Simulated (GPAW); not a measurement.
```json
{"subject": "Energy-loss spectra of As at finite momentum", "lattice_ang": [[1.8808, 1.0859, 3.5141], [-1.8808, 1.0859, 3.5141], [0.0, -2.1718, 3.5141]], "atoms": [["As", 0.226, 0.226, 0.226], ["As", 0.774, 0.774, 0.774]], "method": "DFT, PBE, plane-wave PAW (GPAW data sets), scalar-relativistic, RPA, finite momentum transfer (and 3 further levels or steps)", "program": "GPAW 26.7.0", "settings_of_one_run": "response mesh 16×16×16, line width 0.2 eV, local field cutoff 30 eV, cutoff 450 eV, momentum 0.283 Å⁻¹, RPA kernel", "cost": "4 runs, 12 min in all on 1 thread of Intel Xeon Platinum 8375C at 2.90GHz (Ice Lake), shared host (the runs of this entry)", "notes": "The database entry behind the starting cell differs from later determinations by our own check (old inner coordinate).", "results": {"centre_of_weight_of_the_strongest_loss_peak_in_the_window": "20.2 eV"}}
```

[Machine, clock and banner lines and Python warnings are left out of the logs.]

[Logs are printed without paths, hosts, clocks, repeated set-up lines and the standing remarks that a program may print on its own settings, such as how far it seeks lower states.]

[Hosts, paths, dates, database ids (printed as entryN), source tags and the programs' standing remarks are cut or masked in the printed files.]
